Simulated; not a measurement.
**The substitutional impurity Tl_Al in AlN (F-43m) at charge −2**

Aim: the structure, spin and electronic states of Tl_Al in AlN (F-43m) with charge −2. The model is a cell of 54 host atoms with 1 Al taken out and 1 Tl put in.

Method: plane-wave PAW DFT, r2SCAN; relaxation and single points of a defect supercell at fixed charge in a uniform background.

## 1. The starting structure

The cell holds 54 atoms: 26 Al, 27 N and 1 Tl. Cell: a = 9.269 Å, b = 9.269 Å, c = 9.269 Å, α = 60.0°, β = 60.0°, γ = 60.0°. It derives from AlN (space group F-43m). Nearest the centre at fractional (0.333, 0.667, 0.667): Tl35 at 0.00 Å, N34 at 1.89 Å, N30 at 1.89 Å, N18 at 1.89 Å, N36 at 1.89 Å, Al23 at 3.09 Å, Al31 at 3.09 Å, Al5 at 3.09 Å. The cell carries charge −2.

Structure file:

```xyz
54
Lattice="0.0000 6.5542 6.5542 6.5542 0.0000 6.5542 6.5542 6.5542 0.0000" Properties=species:S:1:pos:R:3 pbc="T T T"
Al    0.0000    0.0000    0.0000
N     1.0924    1.0924    1.0924
Al    2.1847    2.1847    0.0000
N     3.2771    3.2771    1.0924
Al    4.3695    4.3695    0.0000
N     5.4618    5.4618    1.0924
Al    2.1847    0.0000    2.1847
N     3.2771    1.0924    3.2771
Al    4.3695    2.1847    2.1847
N     5.4618    3.2771    3.2771
Al    6.5542    4.3695    2.1847
N     7.6466    5.4618    3.2771
Al    4.3695    0.0000    4.3695
N     5.4618    1.0924    5.4618
Al    6.5542    2.1847    4.3695
N     7.6466    3.2771    5.4618
Al    8.7389    4.3695    4.3695
N     9.8313    5.4618    5.4618
Al    0.0000    2.1847    2.1847
N     1.0924    3.2771    3.2771
Al    2.1847    4.3695    2.1847
N     3.2771    5.4618    3.2771
Al    4.3695    6.5542    2.1847
N     5.4618    7.6466    3.2771
Al    2.1847    2.1847    4.3695
N     3.2771    3.2771    5.4618
Al    4.3695    4.3695    4.3695
N     5.4618    5.4618    5.4618
Al    6.5542    6.5542    4.3695
N     7.6466    7.6466    5.4618
Al    4.3695    2.1847    6.5542
N     5.4618    3.2771    7.6466
Al    6.5542    4.3695    6.5542
N     7.6466    5.4618    7.6466
Tl    8.7389    6.5542    6.5542
N     9.8313    7.6466    7.6466
Al    0.0000    4.3695    4.3695
N     1.0924    5.4618    5.4618
Al    2.1847    6.5542    4.3695
N     3.2771    7.6466    5.4618
Al    4.3695    8.7389    4.3695
N     5.4618    9.8313    5.4618
Al    2.1847    4.3695    6.5542
N     3.2771    5.4618    7.6466
Al    4.3695    6.5542    6.5542
N     5.4618    7.6466    7.6466
Al    6.5542    8.7389    6.5542
N     7.6466    9.8313    7.6466
Al    4.3695    4.3695    8.7389
N     5.4618    5.4618    9.8313
Al    6.5542    6.5542    8.7389
N     7.6466    7.6466    9.8313
Al    8.7389    8.7389    8.7389
N     9.8313    9.8313    9.8313
```

Known beforehand: the electronic dielectric constant, 4.64, and the static one, 8.51, computed on the host (DFPT, PBEsol, on the r2SCAN cell), and a cell off the functional's own equilibrium shifts the ionic part.

The cell's shortest repeat is 9.3 Å.

## 2. Geometry, r2SCAN

Random displacements of about 0.05 Å break the site symmetry at the start, so that the relaxation can reach a distorted minimum if there is one. Forces are taken at one point at (¼, ¼, ¼). The cell holds 2 electrons more than the neutral one, with a uniform background that keeps it neutral on the whole.

The input, qm2.relax/input.yaml:

```yaml
crystal:
  lattice:
    - [0.0, 6.55418986, 6.55418986]
    - [6.55418986, 0.0, 6.55418986]
    - [6.55418986, 6.55418986, 0.0]
  atoms:
    - { symbol: Al, position: [0.0, 0.0, 0.0] }
    - { symbol: "N", position: [0.08333333, 0.08333333, 0.08333333] }
    - { symbol: Al, position: [0.0, 0.0, 0.33333333] }
    - { symbol: "N", position: [0.08333333, 0.08333333, 0.41666667] }
    - { symbol: Al, position: [0.0, 0.0, 0.66666667] }
    - { symbol: "N", position: [0.08333333, 0.08333333, 0.75] }
    - { symbol: Al, position: [0.0, 0.33333333, 0.0] }
    - { symbol: "N", position: [0.08333333, 0.41666667, 0.08333333] }
    - { symbol: Al, position: [0.0, 0.33333333, 0.33333333] }
    - { symbol: "N", position: [0.08333333, 0.41666667, 0.41666667] }
    - { symbol: Al, position: [0.0, 0.33333333, 0.66666667] }
    - { symbol: "N", position: [0.08333333, 0.41666667, 0.75] }
    - { symbol: Al, position: [0.0, 0.66666667, 0.0] }
    - { symbol: "N", position: [0.08333333, 0.75, 0.08333333] }
    - { symbol: Al, position: [0.0, 0.66666667, 0.33333333] }
    - { symbol: "N", position: [0.08333333, 0.75, 0.41666667] }
    - { symbol: Al, position: [0.0, 0.66666667, 0.66666667] }
    - { symbol: "N", position: [0.08333333, 0.75, 0.75] }
    - { symbol: Al, position: [0.33333333, 0.0, 0.0] }
    - { symbol: "N", position: [0.41666667, 0.08333333, 0.08333333] }
    - { symbol: Al, position: [0.33333333, 0.0, 0.33333333] }
    - { symbol: "N", position: [0.41666667, 0.08333333, 0.41666667] }
    - { symbol: Al, position: [0.33333333, 0.0, 0.66666667] }
    - { symbol: "N", position: [0.41666667, 0.08333333, 0.75] }
    - { symbol: Al, position: [0.33333333, 0.33333333, 0.0] }
    - { symbol: "N", position: [0.41666667, 0.41666667, 0.08333333] }
    - { symbol: Al, position: [0.33333333, 0.33333333, 0.33333333] }
    - { symbol: "N", position: [0.41666667, 0.41666667, 0.41666667] }
    - { symbol: Al, position: [0.33333333, 0.33333333, 0.66666667] }
    - { symbol: "N", position: [0.41666667, 0.41666667, 0.75] }
    - { symbol: Al, position: [0.33333333, 0.66666667, 0.0] }
    - { symbol: "N", position: [0.41666667, 0.75, 0.08333333] }
    - { symbol: Al, position: [0.33333333, 0.66666667, 0.33333333] }
    - { symbol: "N", position: [0.41666667, 0.75, 0.41666667] }
    - { symbol: Tl, position: [0.33333333, 0.66666667, 0.66666667] }
    - { symbol: "N", position: [0.41666667, 0.75, 0.75] }
    - { symbol: Al, position: [0.66666667, 0.0, 0.0] }
    - { symbol: "N", position: [0.75, 0.08333333, 0.08333333] }
    - { symbol: Al, position: [0.66666667, 0.0, 0.33333333] }
    - { symbol: "N", position: [0.75, 0.08333333, 0.41666667] }
    - { symbol: Al, position: [0.66666667, 0.0, 0.66666667] }
    - { symbol: "N", position: [0.75, 0.08333333, 0.75] }
    - { symbol: Al, position: [0.66666667, 0.33333333, 0.0] }
    - { symbol: "N", position: [0.75, 0.41666667, 0.08333333] }
    - { symbol: Al, position: [0.66666667, 0.33333333, 0.33333333] }
    - { symbol: "N", position: [0.75, 0.41666667, 0.41666667] }
    - { symbol: Al, position: [0.66666667, 0.33333333, 0.66666667] }
    - { symbol: "N", position: [0.75, 0.41666667, 0.75] }
    - { symbol: Al, position: [0.66666667, 0.66666667, 0.0] }
    - { symbol: "N", position: [0.75, 0.75, 0.08333333] }
    - { symbol: Al, position: [0.66666667, 0.66666667, 0.33333333] }
    - { symbol: "N", position: [0.75, 0.75, 0.41666667] }
    - { symbol: Al, position: [0.66666667, 0.66666667, 0.66666667] }
    - { symbol: "N", position: [0.75, 0.75, 0.75] }
  host:
    repeats: [3, 3, 3]
    atoms:
      - { symbol: Al, position: [0.0, 0.0, 0.0] }
      - { symbol: "N", position: [0.25, 0.25, 0.25] }
total_charge: -2
basis:
  ecutwfc: 500
  xc_grid: 2
hamiltonian:
  xc: r2scan
  pseudopotentials: { kind: paw, paw: { folder: soft_1 } }
kpoints:
  mp_grid: { grid: [1, 1, 1], shift: [0.25, 0.25, 0.25] }
scf:
  occupations: { method: fixed }
  max_iter: 80
output:
  forces: true
  charged_corrections:
    epsilon: 4.64
    static_epsilon: 8.51
    defect_position: [0.333333, 0.666667, 0.666667]
relax:
  f_tol: 0.02
  max_steps: 80
  random_displacement: { amplitude: 0.05, seed: 3808 }
checkpoint:
  write: "../qm2.relax.run"
  compress: false
  write_wavefunctions: true
  write_every: 100000
```

The run is started by

```console
> dft run input.yaml --threads 4 --pin off --max-ram 7536MiB --backend cpu --events-out ev --progress --plain --runs-dir out
```

Numbers of over 12 decimals in the logs are rounded to 6 here.

What it wrote:

```text
[... repeated set-up lines and file paths are left out, and long positions are rounded to six places ...]
Engine: dft, x86_64-unknown-linux-gnu
Pseudopotentials: kind: paw
Pseudopotential: Al, paw, valence charge 3, recommended cutoff 500 eV (meta_gga), soft_1/Al.paw
Pseudopotential: N, paw, valence charge 5, recommended cutoff 500 eV (meta_gga), soft_1/N.paw
Pseudopotential: Tl, paw, valence charge 13, recommended cutoff 500 eV (meta_gga), soft_1/Tl.paw
Functional definition: r2SCAN
  parameter k0 = 0.174
  parameter k1 = 0.065
  parameter a1 = 4.9479
  exchange = r2scan_x(k0 = k0, k1 = k1, a1 = a1)
  correlation = r2scan_c
Crystal: 54 atoms, lattice volume = 563.102 Å³
Basis set: ecut = 500 eV, 14331 PW (Γ), exchange–correlation on 144×144×144 points (8 copies of the dense FFT grid, shifted against one another)
Bands: 168, of which v1, the nominal top of the filled ones, is band 114 counted from 1 (113 counted from 0)
Symmetry: 1 space group operations
k-points: 1
Non-local potential: Al, projectors of the file, l = 0: 2, l = 1: 2, l = 2: 1
Non-local potential: N, projectors of the file, l = 0: 2, l = 1: 2, l = 2: 1
Non-local potential: Tl, projectors of the file, l = 0: 2, l = 1: 2, l = 2: 2, l = 3: 1
PAW form: soft (Blöchl's): semilocal exchange-correlation on the pseudo side does not see the compensation charge
PAW frozen core: Al, regenerated for the run's functional (the file was generated under x = pbe(κ = 0.804, μ = 0.219515), c = pbe(β = 0.066725))
PAW frozen core: N, regenerated for the run's functional (the file was generated under x = pbe(κ = 0.804, μ = 0.219515), c = pbe(β = 0.066725))
PAW frozen core: Tl, regenerated for the run's functional (the file was generated under x = pbe(κ = 0.804, μ = 0.219515), c = pbe(β = 0.066725))
PAW one-centre angular grid: Al, 302 points (default); XC on 160 Gauss nodes
PAW one-centre angular grid: N, 302 points (default); XC on 160 Gauss nodes
PAW one-centre angular grid: Tl, 590 points (default); XC on 160 Gauss nodes
Initial density: superposition of atomic densities (chi_scale 0.1, normalization cell, long waves kept (reshape's long-wave potential 0.27 eV rms))
Initial wavefunctions: pseudopotential atomic-orbital guess
Functional: x = r2scan, c = r2scan; τ floored in thin density (d = 2e-4 eV/Å³)
SCF iter   1: F=—  HF=-35973.757652 eV  |F-HF|=—  |Δ(HF+E_count)|=         —  Δρ=1.26e-1  dr2=1.13e2  dr2_τ=1.42e1  ethr=3.10e-3  ⟨swp⟩=5.0  Hψ=580  notcnv=0  defer=51
preconditioner: auto → Resta (q_TF=auto, 2.347 Å⁻¹)  ε∞=3.3  [insulator: Δε(μ)=1.030 eV  Ē_g=15.437 eV  n_scr=112 (ndim 8)  ℏωp=23.6 eV  f_vac=0.000  ε∞_Penn≈3.3]
SCF iter   2: F=—  HF=-35947.604312 eV  |F-HF|=—  |Δ(HF+E_count)|=    2.62e1  Δρ=4.58e-2  dr2=8.19e0  dr2_τ=2.39e0  ethr=3.10e-3  ⟨swp⟩=4.0  Hψ=376  notcnv=0  defer=48
SCF iter   3: F=—  HF=-35949.707013 eV  |F-HF|=—  |Δ(HF+E_count)|=    2.10e0  Δρ=2.33e-2  dr2=1.87e0  dr2_τ=1.10e-1  ethr=3.10e-3  ⟨swp⟩=3.0  Hψ=239  notcnv=0  defer=51
SCF iter   4: F=—  HF=-35949.991851 eV  |F-HF|=—  |Δ(HF+E_count)|=   2.85e-1  Δρ=3.78e-3  dr2=2.00e-1  dr2_τ=6.32e-3  ethr=8.21e-4  ⟨swp⟩=3.0  Hψ=238  notcnv=0  defer=51
SCF iter   5: F=—  HF=-35949.978902 eV  |F-HF|=—  |Δ(HF+E_count)|=   1.29e-2  Δρ=2.25e-3  dr2=5.71e-2  dr2_τ=2.10e-3  ethr=8.79e-5  ⟨swp⟩=3.0  Hψ=207  notcnv=0  defer=52
SCF iter   6: F=—  HF=-35949.976642 eV  |F-HF|=—  |Δ(HF+E_count)|=   2.26e-3  Δρ=6.76e-4  dr2=2.92e-3  dr2_τ=2.76e-4  ethr=2.50e-5  ⟨swp⟩=2.0  Hψ=129  notcnv=0  defer=52
SCF iter   7: F=—  HF=-35949.976912 eV  |F-HF|=—  |Δ(HF+E_count)|=   2.70e-4  Δρ=2.96e-4  dr2=6.00e-4  dr2_τ=2.13e-5  ethr=1.28e-6  ⟨swp⟩=2.0  Hψ=252  notcnv=0  defer=52
SCF iter   8: F=—  HF=-35949.977152 eV  |F-HF|=—  |Δ(HF+E_count)|=   2.40e-4  Δρ=1.72e-4  dr2=2.85e-4  dr2_τ=1.55e-5  ethr=2.63e-7  ⟨swp⟩=2.0  Hψ=207  notcnv=0  defer=52
SCF iter   9: F=—  HF=-35949.977136 eV  |F-HF|=—  |Δ(HF+E_count)|=   1.64e-5  Δρ=5.31e-5  dr2=2.67e-5  dr2_τ=1.60e-6  ethr=1.25e-7  ⟨swp⟩=3.0  Hψ=233  notcnv=0  defer=52
SCF iter  10: F=-35949.977136 eV  HF=-35949.977136 eV  |F-HF|=2.15e-9  |Δ(HF+E_count)|=   4.33e-7  Δρ=1.86e-5  dr2=2.63e-6  dr2_τ=1.86e-7  ethr=4.39e-9  ⟨swp⟩=4.0  Hψ=403  notcnv=0
SCF 1 converged in 10 iterations: F = -35949.977136 eV  dr2 = 2.63e-6
  greatest PAW one-centre occupation: 0.967 electrons in one spin orbital (limit 2), on the Tl atom at site 34 (counted from 0), in its partial waves of l = 2
relax step   1: F+E_penalty+E_count = -35949.97713597 eV  Δ(F+E_penalty+E_count) = +0.000e0 eV  max|allowed force component| = 7.520e0 eV/Å  Δτ_max = 0.0000 Å  (10 SCF iters, dr2 threshold 1.00e-5 eV, accepted)
[... the SCF cycles and remarks between the steps are left out from here to the last step ...]
relax step   2: F+E_penalty+E_count = -35954.62390286 eV  Δ(F+E_penalty+E_count) = -4.647e0 eV  max|allowed force component| = 2.417e0 eV/Å  Δτ_max = 0.1951 Å  (7 SCF iters, dr2 threshold 1.00e-4 eV, accepted)
relax step   3: F+E_penalty+E_count = -35956.18032066 eV  Δ(F+E_penalty+E_count) = -1.556e0 eV  max|allowed force component| = 5.545e-1 eV/Å  Δτ_max = 0.1670 Å  (6 SCF iters, dr2 threshold 1.00e-4 eV, accepted)
relax step   4: F+E_penalty+E_count = -35956.42858261 eV  Δ(F+E_penalty+E_count) = -2.483e-1 eV  max|allowed force component| = 1.996e-1 eV/Å  Δτ_max = 0.0932 Å  (6 SCF iters, dr2 threshold 1.92e-5 eV, accepted)
relax step   5: F+E_penalty+E_count = -35956.43721434 eV  Δ(F+E_penalty+E_count) = -8.632e-3 eV  max|allowed force component| = 1.043e-1 eV/Å  Δτ_max = 0.0114 Å  (6 SCF iters, dr2 threshold 2.49e-6 eV, accepted)
relax step   6: F+E_penalty+E_count = -35956.43871007 eV  Δ(F+E_penalty+E_count) = -1.496e-3 eV  max|allowed force component| = 1.171e-2 eV/Å  Δτ_max = 0.0035 Å  (5 SCF iters, dr2 threshold 1.41e-6 eV, accepted)
iter 1 solved again at ethr=2.31e-10 eV; its pass at ethr=3.10e-3 eV (dr2=5.26e-7 eV) is discarded
SCF iter   1: F=—  HF=-35956.438710 eV  |F-HF|=—  |Δ(HF+E_count)|=         —  Δρ=8.93e-6  dr2=5.27e-7  dr2_τ=7.33e-8  ethr=2.31e-10  ⟨swp⟩=1.0  Hψ=395  notcnv=0  defer=47
SCF iter   2: F=-35956.438710 eV  HF=-35956.438710 eV  |F-HF|=5.37e-9  |Δ(HF+E_count)|=   5.60e-8  Δρ=3.09e-6  dr2=5.86e-8  dr2_τ=1.62e-8  ethr=4.39e-11  ⟨swp⟩=3.0  Hψ=499  notcnv=0
SCF 7 converged in 2 iterations: F = -35956.438710 eV  dr2 = 5.86e-8
relax step   7: F+E_penalty+E_count = -35956.43871035 eV  Δ(F+E_penalty+E_count) = -2.729e-7 eV  max|allowed force component| = 1.189e-2 eV/Å  Δτ_max = 0.0000 Å  (2 SCF iters, accepted)
NSCF: frozen V_eff on 1 k-points
the band table was solved once a step of the walk had ended and its energy, with any forces and stress, was formed, with the checks that follow a solve (926 applications of the Hamiltonian). They found nothing against the state; [...]
iter 1 solved again at ethr=2.58e-11 eV; its pass at ethr=3.10e-3 eV (dr2=5.87e-8 eV) is discarded
SCF iter   1: F=—  HF=-35956.438710 eV  |F-HF|=—  |Δ(HF+E_count)|=         —  Δρ=3.10e-6  dr2=5.87e-8  dr2_τ=1.62e-8  ethr=2.58e-11  ⟨swp⟩=1.0  Hψ=470  notcnv=0
SCF iter   2: F=-35956.438710 eV  HF=-35956.438710 eV  |F-HF|=5.72e-9  |Δ(HF+E_count)|=   1.16e-8  Δρ=1.86e-6  dr2=2.19e-8  dr2_τ=8.83e-10  ethr=2.57e-11  ⟨swp⟩=3.0  Hψ=393  notcnv=0
SCF 8 converged in 2 iterations: F = -35956.438710 eV  dr2 = 2.19e-8
NSCF: frozen V_eff on 1 k-points
the band table was solved once a step of the walk had ended and its energy, with any forces and stress, was formed, with the checks that follow a solve (655 applications of the Hamiltonian). They found nothing against the state; [...]
SCF converged after 2 iterations
Free energy (F): -35956.438710 eV
Harris-Foulkes:  -35956.438710 eV  (|F-HF|=5.72e-9)
Internal energy: -35956.438710 eV  (E = F + TS)
E sigma→0 (E₀):  -35956.438710 eV
Fermi energy:    11.309615 eV
--- Per-component energies (eV) ---
  E_band       = 398.889642
  E_kinetic    = 4564.666806
  E_local      = -6647.046848  (includes V_loc(G=0)·N_el)
  E_nonlocal   = 1494.200324
  E_hartree    = 2522.548292
  E_xc         = -2764.139210
  E_vxc        = -3321.054337  (∫ρ·V_xc dr)
  E_paw        = -26079.189719  (= ΣΔE_a)
  E_vpaw       = -916.450196  (= ΣTr[D̂ρ^β])
  E_aug_tail   = -0.000150  (compensation charges beyond the density's cutoff)
  E_vtau       = 179.477247  (kinetic-family band-sum trace: ∫τ·v_τ [+ j·A + Jᵃ·Aᵃ] dr)
  E_ewald      = -9046.156699
  E_core_change = -1.321507  (= ΣΔE_core)
  E_smearing   = -0.000000  (= −TS)
  E_closure    = 0.000000  (closes the sum)
  E_deformation_potential = -35.137511  (in the stress; not in F)
  Σ components = -35956.438710   (vs F -35956.438710, Δ=0.00e0)
--- Forces (eV/Å), atoms counted from 1 ---
  atom   1  Al     0.00021073     0.00284460     0.00299695
  atom   2  N      0.00001940    -0.00327823    -0.00330882
  [... 2 atoms left out ...]
  atom   5  Al     0.00050737     0.00536474    -0.00650603
  [... 7 atoms left out ...]
  atom  13  Al     0.00378750     0.00069613     0.00112371
  [... 4 atoms left out ...]
  atom  18  N      0.00559012    -0.00257310    -0.00904254
  [... 4 atoms left out ...]
  atom  23  Al    -0.00439138     0.01073763    -0.00318555
  [... 6 atoms left out ...]
  atom  30  N      0.00345247     0.00249774     0.00041692
  atom  31  Al     0.00177162    -0.00202749     0.00896835
  [... 2 atoms left out ...]
  atom  34  N     -0.00881330    -0.00091084     0.00308775
  atom  35  Tl     0.00600044    -0.00322943     0.01180309
  atom  36  N     -0.00558746     0.00196023    -0.00710551
  [... 16 atoms left out ...]
  atom  53  Al     0.00864044    -0.00145001     0.00310319
  [... 1 atom left out ...]
  max |Σ_I F_I| component: 3.05e-3 eV/Å
--- Charged-cell corrections in eV (Makov–Payne, q = -2.000 e, ε = 8.510) ---
  F (periodic)     = -35956.438710  (uncorrected; the corrections below are reported, never added to it)
  E_corr1          = +1.183667  (monopole, q²α_M/2εL)
  F Makov-Payne    = -35955.255043  (F + E_corr1; no measured alignment; for a localised charge, not one spread in a band: unchecked)
  no potential alignment in this run, which stands beside a crystal: run the host's input off dft write-host-input, and read the two finished runs by dft place-levels (neither reads a slab, a wire or a sheet, whose cell leaves a vacuum)
--- Band table (eV) ---
  k-point 0: bands = ["-8.6580", "-7.9119", "-7.5109", "-7.5108", [... 160 left out ...] "18.6000", "18.9193", "19.0493", "19.0502"]
--- Relaxed structure (7 steps of the walk, 7 accepted, 0 SCFs on fresh bases) ---
  F+E_penalty+E_count = -35956.43871035 eV   max|allowed force component| = 1.189e-2 eV/Å
  atoms:
    - { symbol: Al, position: [0.000183, -0.000232, -0.000360] }
    - { symbol: N, position: [0.083825, 0.083504, 0.083409] }
    [... 2 atoms left out ...]
    - { symbol: Al, position: [-0.003580, 0.001342, 0.667993] }
    [... 7 atoms left out ...]
    - { symbol: Al, position: [-0.003464, 0.668184, 0.001000] }
    [... 4 atoms left out ...]
    - { symbol: N, position: [0.032922, 0.767298, 0.766906] }
    [... 4 atoms left out ...]
    - { symbol: Al, position: [0.334249, 0.001751, 0.667915] }
    [... 6 atoms left out ...]
    - { symbol: N, position: [0.433664, 0.365874, 0.767272] }
    - { symbol: Al, position: [0.334318, 0.668051, 0.001438] }
    [... 2 atoms left out ...]
    - { symbol: N, position: [0.433275, 0.767309, 0.366550] }
    - { symbol: Tl, position: [0.333724, 0.666917, 0.667403] }
    - { symbol: N, position: [0.434458, 0.768473, 0.768098] }
    [... 16 atoms left out ...]
    - { symbol: Al, position: [0.667789, 0.668033, 0.667984] }
    [... 1 atom left out ...]
```

It took 82 s on 4 threads of Intel Xeon Platinum 8259CL at 2.50GHz (Skylake/Cascade Lake), shared host; peak memory 1.3 GiB; 4.7 min of CPU time.

The steps of the relaxation:

```
step  energy less that of the first step (eV)  largest force component (eV/Å)
   1                                   0.0000                          7.5200
   2                                  -4.6468                          2.4167
   3                                  -6.2032                          0.5545
   4                                  -6.4514                          0.1996
   5                                  -6.4601                          0.1043
   6                                  -6.4616                          0.0117
   7                                  -6.4616                          0.0119
```

The atoms that moved most (Å, from the sites as typed, ahead of the random displacement, the mean shift of all atoms taken out):

```
atom      dx      dy      dz  length
 N36   0.236   0.234   0.236   0.407
 N30  -0.224   0.223  -0.223   0.387
 N34  -0.219  -0.221   0.221   0.381
 N18   0.220  -0.221  -0.219   0.381
Al21  -0.017  -0.016   0.014   0.027
Al47  -0.015   0.013  -0.017   0.027
 Al5   0.014  -0.016  -0.016   0.027
Al25  -0.017   0.013  -0.015   0.027
```

The largest force component ends at 0.0119 eV/Å, within the tolerance of 0.02 eV/Å. The energy fell by 6.46 eV, counted from the randomly displaced start.

Neighbours of Tl35 at the end:

```csv
atom,distance (Å)
N18,2.277
N34,2.277
N30,2.278
N36,2.293
Al31,3.104
Al53,3.104
Al25,3.107
Al47,3.108
Al23,3.108
Al13,3.109
Al51,3.109
Al29,3.113
Al5,3.113
Al21,3.113
Al17,3.115
Al33,3.115
```

(Continued in part 2 of 2.)

[Logs are printed without paths, hosts, clocks, repeated set-up lines and the standing remarks that a program may print on its own settings, such as how far it seeks lower states.]

[Hosts, paths, dates, database ids (printed as entryN), source tags and the programs' standing remarks are cut or masked in the printed files.]

[A defect's name tells the site on which it was built; relaxed atoms can leave that site.]

[For some hosts the program warned that the k-mesh of the response run may be too coarse for force constants and the static dielectric constant; such warnings are not shown here.]
